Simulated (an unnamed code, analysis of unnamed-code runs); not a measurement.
# Na_i (6-fold void) in Na2WO4 (Fd-3m), charge −1, part 2 of 2

One charge state (−1) of a self-interstitial in Na2WO4 (Fd-3m), run in a cell of 56 host atoms with 1 Na put in.

unnamed code; plane-wave PAW DFT, PBEsol; relaxation and single points of a defect supercell at fixed charge in a uniform background.

So far: Set-up; Relaxing the atoms, PBEsol.

### Step 3. Levels and charges at this geometry

Level of this step: plane-wave PAW DFT, PBEsol; single point of a charged defect supercell on the structure relaxed with PBEsol; PAW set soft_1 (unnamed code).

This run also reports how far each state near the gap is spread, and the spin density at the nuclei.

File qm1_M2.point/input.yaml:

```yaml
crystal:
  checkpoint: "../qm1_M2.relax_smeared.run"
  host: checkpoint
total_charge: -1
basis:
  ecutwfc: 420
  xc_grid: 2
hamiltonian:
  xc: pbesol
  pseudopotentials: { kind: paw, paw: { folder: soft_1 }, xc_functional: pbe }
kpoints:
  mp_grid: { grid: [1, 1, 1] }
magnetization:
  spin_polarized: true
  initial_magnetization: 2
  spin_locking: { lock_magnetization: hard }
scf:
  occupations: { method: fermi_dirac, width: 0.01 }
  max_iter: 80
output:
  forces: true
  eigenvalues: true
  charged_corrections:
    epsilon: 2.86
    static_epsilon: 6.1
    defect_position: [0.625, 0.398085, 0.351915]
  eigenstates: { localisation: true }
  populations: true
  efg: {}
  band_densities: [{ bands: [v1, v1] }, { bands: [c1, c1] }]
  write_density: true
  write_potential: true
  volumetric_format: npy
  elf: true
checkpoint:
  read: "../qm1_M2.relax_smeared.run"
  write: "../qm1_M2.point.run"
  compress: false
  write_wavefunctions: false
  write_every: 100000
```

On the command line:

```bash
$ dft run input.yaml --threads 4 --pin off --max-ram 7536MiB --backend cpu --events-out ev --progress --plain --runs-dir out
```

Numbers of over 12 decimals in the logs are rounded to 6 here.

Log:

```text
[...]
crystal.checkpoint: the structure is that of <dir>, a `relax` run, at its step 29: its result, under pbesol at a charge of -1 e; 57 atoms read, 0 with a starting moment; crystal.structure_sha256 for this input is
W: output.efg is read without spin–orbit coupling, which moves field gradients at and beside such atoms by some per cent and up to a factor of two; PAW files take it under magnetization.noncollinear and magnetization.spin_orbit
[...]
Crystal: 57 atoms, lattice volume = 755.765 Å³
Basis set: ecut = 420 eV, 14771 PW (Γ), exchange–correlation on 128×128×128 points (8 copies of the dense FFT grid, shifted against one another)
Bands: 287, of which v1, the nominal top of the filled ones, is band 229 counted from 1 (228 counted from 0)
Symmetry: 1 space group operations
[...]
k-points: 1
[...]
Stability of the state it starts from, as read at its close in the collinear treatment: not read negative (Ritz values of 1 − χ₀K, real part plus size of imaginary part, from 1.1 to 1.3, by its mixing steps under no symmetry); [...]
Starting moments: Σ|m| = 2 μB on 57 of 57 sites; this step starts from the density that it was given
[...]
SCF iter   1: F=—  HF=-125125.655000 eV  |F-HF|=—  |Δ(HF+E_count)|=         —  Δρ=7.24e-7 (↑7.24e-7 ↓6.24e-7)  dr2=1.75e-8  dr2_m=2.12e-10  M=2.000 μB ∫|m|=2.105 μB  β_m=0.30  ethr=1.21e-11  ⟨swp⟩=4.0  Hψ=1411  notcnv=0
[...]
spin=Collinear: Resta preconditioning applied to the charge; magnetization (m = ρ↑ − ρ↓) channel mixes plain (no charge-response kernel on spin).
SCF iter   2: F=-125125.655000 eV  HF=-125125.655000 eV  |F-HF|=2.04e-10  |Δ(HF+E_count)|=   2.39e-9  Δρ=1.98e-7 (↑1.98e-7 ↓1.82e-7)  dr2=1.14e-9  dr2_m=1.29e-11  M=2.000 μB ∫|m|=2.105 μB  ethr=3.82e-12  ⟨swp⟩=6.5  Hψ=2586  notcnv=0
SCF 1 converged in 2 iterations: F = -125125.655000 eV  dr2 = 1.14e-9
[...]
SCF converged after 2 iterations
[...]
Magnetization: 2.0000 μB (230.0000 up, 228.0000 down)
Absolute magnetization: 2.1139 μB (∫|ρ↑−ρ↓|, with the PAW one-centre terms)
[...]
Per-site moments (μB) at R_I (Å): [(0.00387416, 0.926774), (0.00225633, 0.968820), (0.00387887, 0.926879), [... 54 left out ...]
Free energy (F): -125125.655000 eV
[...]
Internal energy: -125125.655000 eV  (E = F + TS)
E sigma→0 (E₀):  -125125.655000 eV
Fermi energy:    9.080796 (↑ 9.270691, ↓ 7.159967) eV
[...]
--- Forces (eV/Å), atoms counted from 1 ---
  atom   1  Na     0.00032344    -0.00041368    -0.00010924
  atom   2  Na     0.00026165    -0.00008919     0.00003115
  [... 13 atoms left out ...]
  atom  16  Na    -0.00059340    -0.00022090     0.00033781
  [... 2 atoms left out ...]
  atom  19  W     -0.00141082     0.00103709    -0.00095308
  [... 4 atoms left out ...]
  atom  24  W     -0.00022575     0.00027977    -0.00010583
  [... 6 atoms left out ...]
  atom  31  O      0.00151347    -0.00082436     0.00095463
  [... 3 atoms left out ...]
  atom  35  O      0.00068535     0.00089402    -0.00072250
  [... 3 atoms left out ...]
  atom  39  O     -0.00028303     0.00012424    -0.00069902
  [... 7 atoms left out ...]
  atom  47  O     -0.00017017    -0.00004927     0.00023195
  [... 4 atoms left out ...]
  atom  52  O      0.00050212     0.00034872    -0.00063769
  atom  53  O     -0.00017171    -0.00017349    -0.00050753
  [... 3 atoms left out ...]
  atom  57  Na    -0.00165368    -0.00026915    -0.00035903
  max |Σ_I F_I| component: 3.78e-5 eV/Å
--- PAW observables at the nuclei: V_zz in 10²¹ V/m², potentials from the cell's mean, atoms counted from 1 ---
  [... 30 lines on atoms farther from the defect left out ...]
  atom  16  Na V_zz =    -1.195223   η = 0.8648   by run symmetry: allowed
            electrostatic potential = -980.242929 V   contact ρ = 5895.527708 e/Å³   contact ρ_s (e/Å³): all electrons +0.278257, valence +0.270227
  [... 4 lines on atoms farther from the defect left out ...]
  atom  19  W  V_zz =   -38.068968   η = 0.2258   by run symmetry: allowed
[...]
atom  24  W  V_zz =    +5.691437   η = 0.4497   by run symmetry: allowed
[...]
atom  31  O  V_zz =    -3.977148   η = 0.5844   by run symmetry: allowed
[...]
atom  35  O  V_zz =    -2.410805   η = 0.7805   by run symmetry: allowed
[...]
atom  39  O  V_zz =    -2.953306   η = 0.9491   by run symmetry: allowed
[...]
atom  47  O  V_zz =    +1.646924   η = 0.3960   by run symmetry: allowed
[...]
atom  52  O  V_zz =    +1.603013   η = 0.4545   by run symmetry: allowed
[...]
atom  53  O  V_zz =    +2.419031   η = 0.0785   by run symmetry: allowed
[...]
atom  57  Na V_zz =    +1.298138   η = 0.5345   by run symmetry: allowed
[...]
--- Charged-cell corrections in eV (Makov–Payne, q = -1.000 e, ε = 2.860 of the electrons, 6.100 with the ions) ---
[...]
E_corr1          = +0.784149  (monopole, q²α_M/2εL)
  F Makov-Payne    = n/a  (the rows are of the electrons' constant alone; dft place-levels tells what screens the charge)
[...]
--- Band table (eV) ---
[...]
--- Löwdin populations: 57 sites ---
  site symbol       q [e]    m [muB]
     0     Na      8.3088     0.0310
     1     Na      8.2813     0.0163
  [... 13 atoms left out ...]
    15     Na      8.3088     0.0310
  [... 2 atoms left out ...]
    18      W     12.4311     0.3607
  [... 4 atoms left out ...]
    23      W     12.3009     0.0565
  [... 6 atoms left out ...]
    30      O      6.7848     0.0366
  [... 3 atoms left out ...]
    34      O      6.7849     0.0480
  [... 3 atoms left out ...]
    38      O      6.7987     0.0204
  [... 7 atoms left out ...]
    46      O      6.7190     0.0012
  [... 4 atoms left out ...]
    51      O      6.7184     0.0072
    52      O      6.7758     0.0152
  [... 3 atoms left out ...]
    56     Na      8.3573     0.1072
  spilling = 0.004747 (of n_electrons = 458.000000)
--- Band densities, each state counted as filled ---
  window                                       electrons  max residual (eV)  cut levels
  bands: [v1, v1]                    1.000000 + 1.000000             2.0e-5           0
  bands: [c1, c1]                    1.000000 + 1.000000             9.4e-6           0
```

The job ended after 16 s (4 threads of Arm Neoverse V1, shared host; peak memory 1.5 GiB; 58 s of CPU time).

From eigenstates.tsv, first k-point; energies on the run's zero. The participation number counts the atoms that a state is spread over, of 57; bands count from 0.

```csv
spin,band,energy (eV),occupation,participation,largest share on,share
down,222,4.614,1.00,9.1,O39,0.16
down,223,4.649,1.00,10.8,O44,0.14
down,224,4.866,1.00,10.2,O35,0.13
down,225,4.889,1.00,8.1,O44,0.17
down,226,5.073,1.00,8.7,O35,0.17
down,227,5.179,1.00,8.4,O35,0.17
down,228,9.140,0.00,8.9,W19,0.22
down,229,9.241,0.00,48.9,Na9,0.04
down,230,9.576,0.00,14.0,W23,0.13
down,231,9.614,0.00,17.6,W18,0.11
down,232,9.654,0.00,16.9,W23,0.11
up,224,4.808,1.00,10.4,O27,0.12
up,225,4.846,1.00,8.1,O44,0.17
up,226,5.031,1.00,8.7,O35,0.17
up,227,5.155,1.00,8.4,O35,0.17
up,228,8.681,1.00,7.6,W19,0.24
up,229,9.021,1.00,40.5,Na9,0.06
up,230,9.520,0.00,16.2,W23,0.11
up,231,9.574,0.00,18.0,W18,0.10
up,232,9.623,0.00,17.2,W23,0.11
up,233,9.633,0.00,18.5,W24,0.10
up,234,9.654,0.00,16.6,W18,0.11
```

Under PBEsol at the zone centre alone, the highest filled state is spin up, spread over 41 of 57 atoms, and the lowest empty one, 0.12 eV above it, is spin down, spread over 9 of 57 atoms.

Löwdin populations of the atoms near the centre, and their excess over far atoms of the same element, which can also hold differences between inequivalent host sites (the log counts sites from 0):

```csv
atom,distance from the centre (Å),electrons,excess
Na57,1.98,8.357,0.069
O52,1.99,6.718,-0.023
W24,2.05,12.301,-0.003
O35,2.13,6.785,0.044
O53,2.18,6.776,0.035
O31,2.33,6.785,0.044
W19,2.36,12.431,0.127
O39,2.43,6.799,0.058
```

The largest moments in the atoms' spheres: W22 0.14, W19 0.14, O50 0.03, O35 0.03, O45 0.02, O31 0.02 μB.

Contact couplings A = (2/3) μ0 ge μB gN μN ρs / (2S h), for each element's most abundant magnetic isotope:

```csv
atom,isotope,distance from the centre (Å),contact spin density (e/Å³),A (MHz)
Na9,23Na,4.28,1.14,100.3
Na57,23Na,1.98,1.14,100.3
W22,183W,4.29,4.46,62.3
W19,183W,2.36,4.45,62.2
W23,183W,4.98,3.62,50.5
W18,183W,4.73,3.61,50.5
W24,183W,2.05,3.61,50.4
W17,183W,5.13,3.61,50.4
O41,17O,3.99,0.927,-41.6
O26,17O,3.74,0.927,-41.6
```

Spin density in the ac plane at fractional y = 0.398, through the centre, with atoms of Na and O within 0.45 Å of it.

Ten even steps from '_' (-0.004 e/Å³) to '@' (0.063 e/Å³), each cell a mean:
```
..::....____________............______________..::..
......____________________..________________________
__________________....__________..______..==++______
__________________..::..________________..==++....__
__________________________________________..________
____________....____________________________________
______________........______________________________
______________..........____________________________
________________........____________________________
________________..........__________________________
________________..........__________________________
____________________....::..________________________
________________________......____________..________
__________________....__________________..::--......
__________________....________________....::==..::..
__________________________________......____________
__________........____________..........____________
______..........................____..____......____
______......::::::::::..........__________::::..____
__..--........::::--::::..............____..--::..__
__--==::........::----::::......::**%%--..__::--::__
____..______......::----::::::::::++==++--__::++**..
..::________......::::::::::::......__..::....**@@--
----::..__________....::::::::....____........--**::
```
Columns run along a (9.1 Å), rows up along c (9.1 Å). Atoms in or near the plane, at fractional coordinates: Na at (0.13, 0.39), Na at (0.62, 0.87), Na at (0.25, 0.07), Na at (0.88, 0.63), O at (0.14, 0.64), O at (0.72, 0.12), O at (0.37, 0.87), O at (0.89, 0.39), O at (0.04, 0.14), O at (0.62, 0.62), O at (0.39, 0.39), O at (0.87, 0.87).

Electrostatic potential energy in the ac plane at fractional y = 0.398, through the centre, with atoms of Na and O within 0.45 Å of it. With pseudopotentials it is smooth inside the atoms' cores, unlike the true potential.

Ten even steps from '_' (-42 eV) to '@' (11 eV), each cell a mean:
```
##%%@@@@@@@@%%%%@@@@@@@@@@@@@@%%%%%%@@@@@@@@%%**++++
%%@@@@@@@@@@@@@@%%****@@@@@@%%==::==%%@@@@%%====**%%
@@@@@@@@@@@@@@@@++::::**@@@@**..____**@@@@==....++@@
@@@@@@@@@@@@@@@@++::--**@@@@##..__..##@@@@++..::++@@
@@@@@@@@@@@@@@@@%%**##@@@@@@%%**++**%%@@@@%%****%%@@
@@@@@@@@@@@@@@@@@@@@@@@@@@@@@@@@@@@@@@@@@@@@@@@@@@@@
@@@@@@%%%%@@@@@@@@@@@@@@@@@@@@@@@@@@@@@@@@@@%%%%%%@@
@@@@##==--##@@@@@@@@@@@@@@@@%%++==**@@@@@@##::::++%%
@@@@**::::**@@@@@@@@@@@@@@@@++..__--%%@@%%==____::%%
@@@@%%++==%%@@@@@@@@@@%%%%%%++....--%%@@@@**..__==%%
@@@@@@@@@@@@@@@@@@@@%%%%******++++##@@@@@@%%##**%%@@
@@@@@@@@@@@@@@@@@@@@%%##**++**%%@@@@@@@@@@@@@@@@@@@@
@@@@%%####%%@@@@@@##********##%%@@@@@@@@@@@@%%##@@@@
@@%%==__..**@@@@##::..::##%%%%%%@@@@@@@@@@%%--::==@@
@@##..____++%%@@##::__::##@@@@@@@@@@@@@@@@##::..--%%
@@%%++..::##@@@@%%==--++%%@@@@@@@@@@@@@@@@%%++==**@@
@@@@%%##%%%%@@@@@@@@%%@@@@@@@@@@@@@@@@@@@@%%%%%%@@@@
@@@@@@@@@@@@@@@@@@@@@@@@@@%%@@@@@@@@@@@@%%%%%%@@@@@@
%%%%@@@@@@@@@@@@@@@@@@%%%%##%%@@@@@@@@%%%%%%%%@@@@@@
==--**@@@@@@%%%%@@@@@@%%%%##%%@@@@%%++++##%%%%@@@@%%
::::==%%@@##****%%%%@@%%%%%%%%@@@@==....==%%@@%%%%**
====##@@%%==__..**%%@@@@@@@@@@@@@@++....==%%%%####**
**%%@@@@%%--____++%%@@@@@@@@@@@@@@%%++++%%@@##**==++
**%%@@@@%%##==++%%@@@@@@@@@@@@@@@@@@@@@@@@@@##++--==
```
Columns run along a (9.1 Å; values clipped at the 3rd and 97th percentile), rows up along c (9.1 Å). Atoms in or near the plane, at fractional coordinates: Na at (0.13, 0.39), Na at (0.62, 0.87), Na at (0.25, 0.07), Na at (0.88, 0.63), O at (0.14, 0.64), O at (0.72, 0.12), O at (0.37, 0.87), O at (0.89, 0.39), O at (0.04, 0.14), O at (0.62, 0.62), O at (0.39, 0.39), O at (0.87, 0.87).

Valence density in the ac plane at fractional y = 0.398, through the centre, with atoms of Na and O within 0.45 Å of it. It is the smooth field of the valence electrons, not physical close to the nuclei.

Ten steps, logarithmic in the rise over the least value, from '0' (0 e/Å³) to '9' (15 e/Å³), each cell a mean:
```
21000011122100011100123443
10000002354310256521245543
10000013577521489831367753
00000013576421379731357752
00000012454310145310235531
00011111222100011100012210
01233311100000123210012210
02466421000001356421037751
02577521000012578631159972
02455420000013578631148861
01233210001123455420013320
00011000112233332100001110
00132101245433211000023432
12587311467642100000146763
12799512478742000000247763
11577311356531000000135653
00122000133210000000123321
11100000001111000011112111
34310000000012100123221112
66531000000022112455421124
67531244100011112577631124
55421587400000012577632234
43211688410000001355422344
32100354200000000122212344
```
Columns run along a (9.1 Å), rows up along c (9.1 Å). Atoms in or near the plane, at fractional coordinates: Na at (0.13, 0.39), Na at (0.62, 0.87), Na at (0.25, 0.07), Na at (0.88, 0.63), O at (0.14, 0.64), O at (0.72, 0.12), O at (0.37, 0.87), O at (0.89, 0.39), O at (0.04, 0.14), O at (0.62, 0.62), O at (0.39, 0.39), O at (0.87, 0.87).

From the caveats of place-levels on the PBEsol run of this state at the zone centre alone, each cut to its opening words:

- charge −1 (2 μB): it parts from the run at its places by a charge that spreads by about 2.6 Å along one vector (1.6 Å or more is wide), by its potential at epsilon 2.86, taken [...]
- charge −1 (2 μB): its only k-point is the zone centre, where a defect's energies can be off by tenths of an eV or more
- charge −1 (2 μB): its alignment with the host at atomic sites is doubtful: a part of the defect, Na at [0.3750, 0.3750, 0.1250], stands 3.08 Å off the defect's place or the [...]
- charge −1 (2 μB): its alignment with the host at atomic sites is doubtful: the mean over the far sites moves by +0.0849 eV from their farther parts to their nearer, more than [...]
- charge −1 (2 μB): the far atoms show a dipole or second moment of the defect's charge, for which the correction takes or leaves out 0.265 eV: further moments aren't read, and [...]
- charge −1 (2 μB): its displacements don't fall off away from the defect: farther atoms stand 0.096 Å off the host's places
- charge −1 (2 μB): flagged: stability check not made

### Step 4. What came out

```yaml
charge: −1
total_moment: 2.00 μB, locked in the input
energy_gained_in_the_first_finished_relaxation_of_this_state_as_set_up: 6.25 eV, from the start as set up
largest_displacement_from_the_places_given_at_the_start: 1.98 Å
neighbours_of_na57: O 2.19, O 2.22, O 2.22, O 2.36, Na 2.78, Na 2.79 Å
highest_filled_state_at_the_first_k_point: spin up, spread over 41 of 57 atoms
lowest_empty_state_at_the_first_k_point: 0.12 eV above it, spin down, spread over 9 of 57 atoms
```

**Reading.** At charge −1 the cell relaxes by 6.25 eV from its start (a figure that depends in part on that start) in its first finished relaxation; after the last one (PBEsol) atoms stand up to 1.98 Å from the places given at the start; at the first k-point the highest filled state is spread over 41 of 57 atoms and the lowest empty one lies 0.12 eV above it. place-levels (PBEsol) holds charge −1 at 2 μB (lowest) and 0 μB (0.15 eV over the lowest). The energy fell by 6.253 eV from the randomly displaced start; against the sites as typed, Na57 ends farthest off, by 1.98 Å, once the mean shift is taken out. Na57 ends 1.98 Å from where it was put, so the defect's name tells the start alone. Against a neutral run at the same places, place-levels reads the difference in charge as wide (2.61 Å where it is widest against the cell, wide from 1.58 Å); the carrier so read can be that of either run. Under PBEsol the spin or a carrier reads as spread out; as far as it is, those hyperfine couplings shrink as the cell grows and aren't those of a centre alone. Keep in mind: sampling at the zone centre alone can move energies of charged and open-shell states by tenths of an eV or more in cells of this size; PBEsol makes the gap too small and tends to spread out bound carriers; spin–orbit coupling, which can matter with heavy atoms, is left out.

[Logs are printed without paths, hosts, clocks, repeated set-up lines and the standing remarks that a program may print on its own settings, such as how far it seeks lower states.]

[Hosts, paths, dates, database ids (printed as entryN), source tags and the programs' standing remarks are cut or masked in the printed files.]

[A defect's name tells the site on which it was built; relaxed atoms can leave that site.]

[For some hosts the program warned that the k-mesh of the response run may be too coarse for force constants and the static dielectric constant; such warnings are not shown here.]
